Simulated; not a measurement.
# Calculated records

```xyz
9
Lattice="-2.062 2.062 9.544 2.062 -2.062 9.544 2.062 2.062 -9.544" Properties=species:S:1:pos:R:3 pbc="T T T" subject="Ba2Fe2S2OF2: which magnetic order is lowest" method="LDA; plane-wave spin-polarised DFT, collinear, default PAW files, self-consistent single point (and 2 further levels or steps)" program="unnamed code" settings_of_one_run="cutoff 420 eV, 10×10×10 k-mesh, Fermi-Dirac occupations, smearing width 0.1 eV, search for lower states off, start orbitals atoms" cost="3 runs, 51 min in all on 4 threads of Arm Neoverse V1, shared host (the runs of this entry)" notes="The run is spin-polarised, with a total moment of 7.73 μB a cell. Functional: LDA. The cell is a database entry; whether it is the phase that this substance takes at low temperature was not checked, so the results belong to this structure alone. The program’s own search for lower states was off in the run that this rests on. This state has no gap, for one spin at least. Whether the real crystal is a metal was not checked: correlation or a distortion that this level or cell lacks can open a gap in such compounds. A coupling run on the lowest state with moments reads a negative rotation (-135 meV a cell at q = (0.00, 0.00, -0.50) of its cell, a point of a coarse mesh), so another order, collinear or not, may lie lower; for orders in the ranking the self-consistent energies outweigh this reading." lowest_state_found="ferromagnetic (initial ferro ++)" largest_site_moment_in_that_state="3.12 μB" net_moment_a_cell_in_that_state="7.73 μB" next_state="antiferromagnetic, 59.7 meV a magnetic atom higher"
Ba    0.000    0.000   12.711
Ba    0.000    0.000    6.377
Fe    2.062    0.000    0.000
Fe    0.000    2.062    0.000
S     0.000    0.000    1.663
S     0.000    0.000   17.426
O     0.000    0.000    9.544
F     2.062    0.000    4.772
F     0.000    2.062    4.772
```

[Logs and program files are shortened in this print: banners, set-up blocks, solver, clock and traceback lines can be left out without a mark of their own.]

[Logs are printed without paths, hosts, clocks, repeated set-up lines and the standing remarks that a program may print on its own settings, such as how far it seeks lower states.]

[Hosts, paths, dates, database ids (printed as entryN), source tags and the programs' standing remarks are cut or masked in the printed files.]

[Where a cell is said to come from a database of computed structures, the database is the Materials Project.]
